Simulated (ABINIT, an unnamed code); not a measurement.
Two runs on Ca2H6Ru (Fm-3m).

The structure is cubic, space group Fm-3m (No. 225). Conventional cell: a = 7.193 Å, b = 7.193 Å, c = 7.193 Å, α = 90.00°, β = 90.00°, γ = 90.00°. Nearest to Ca lie 12 H at 2.54 Å. Nearest to H lie 1 Ru at 1.71 Å and 4 H at 2.41 Å and 4 Ca at 2.54 Å. Nearest to Ru lie 6 H at 1.71 Å. Farther neighbours are not listed.

```
Ca H Ru
1.0
     0.00000    3.59669    3.59669
     3.59669    0.00000    3.59669
     3.59669    3.59669    0.00000
Ca H Ru
2 6 1
Direct
  0.75000 0.75000 0.75000
  0.25000 0.25000 0.25000
  0.76290 0.76290 0.23710
  0.23710 0.76290 0.23710
  0.76290 0.23710 0.23710
  0.23710 0.23710 0.76290
  0.76290 0.23710 0.76290
  0.23710 0.76290 0.76290
  0.00000 0.00000 0.00000
```

The cell and positions are those that the Materials Project relaxed with its own functionals (PBE, PBE+U or r2SCAN), kept fixed.

The first (ABINIT, G0W0 on LDA, norm-conserving files, 2×2×2 mesh, 82 bands, screening to 114.3 eV, Godby-Needs plasmon pole) moved the gap on the mesh from 2.30 eV to 3.53 eV.

**Question.** What gap does the second give (unnamed code, G0W0 on LDA, norm-conserving files, 2×2×2 mesh, 82 bands, screening to 114.29 eV, contour deformation)?

3.56 eV, that is +0.03 eV from the first. These two treatments agree here; that need not hold for other pole counts or grids.

In the G0W0 run levels were corrected at 2 k points alone, so a gap called «on the mesh» is the least over those, and an edge elsewhere would be missed.

The 2×2×2 mesh is coarse for this cell (its supercell is 10 Å along the shortest edge). The RPA ε∞ on it, from the LDA start, is 5.11; such meshes misread the long-range screening, most where the gap is narrow.

Wall times in the study that this comes from, which may hold more runs than are used here (LDA, Ca2H6Ru, 9 atoms), on shared hosts:

| program | run | k-mesh | cutoff | bands | empty bands | screening cutoff | frequencies | hardware | wall time |
| --- | --- | --- | --- | --- | --- | --- | --- | --- | --- |
| unnamed code | G0W0 | 2×2×2 | 1088.5 eV | – | 61 | 114.3 eV | contour deformation | 4 threads of Intel Xeon Platinum 8488C (Sapphire Rapids) | 2.5 s |

Each time is that of one step. Some steps read the files of earlier runs, which need not all be listed here.

[Paths, hosts, dates, memory and timing lines, banners, echoed tables and standing remarks are left out of the program output.]

[Logs are printed without paths, hosts, clocks, repeated set-up lines and the standing remarks that a program may print on its own settings, such as how far it seeks lower states.]

[Runs of the session that timed out or met a known fault of the program may be left out.]

[Hosts, paths, dates, database ids (printed as entryN), source tags and the programs' standing remarks are cut or masked in the printed files.]

[G0W0 gaps are taken among the corrected bands and points alone; a level outside them can change the order at an edge.]

[Where the unnamed code stands beside ABINIT at settings called matched, ABINIT's density can come from a denser mesh and the files from another edition; pairs whose starting gaps differed by over 0.03 eV were left out, so agreement reads better than it is.]
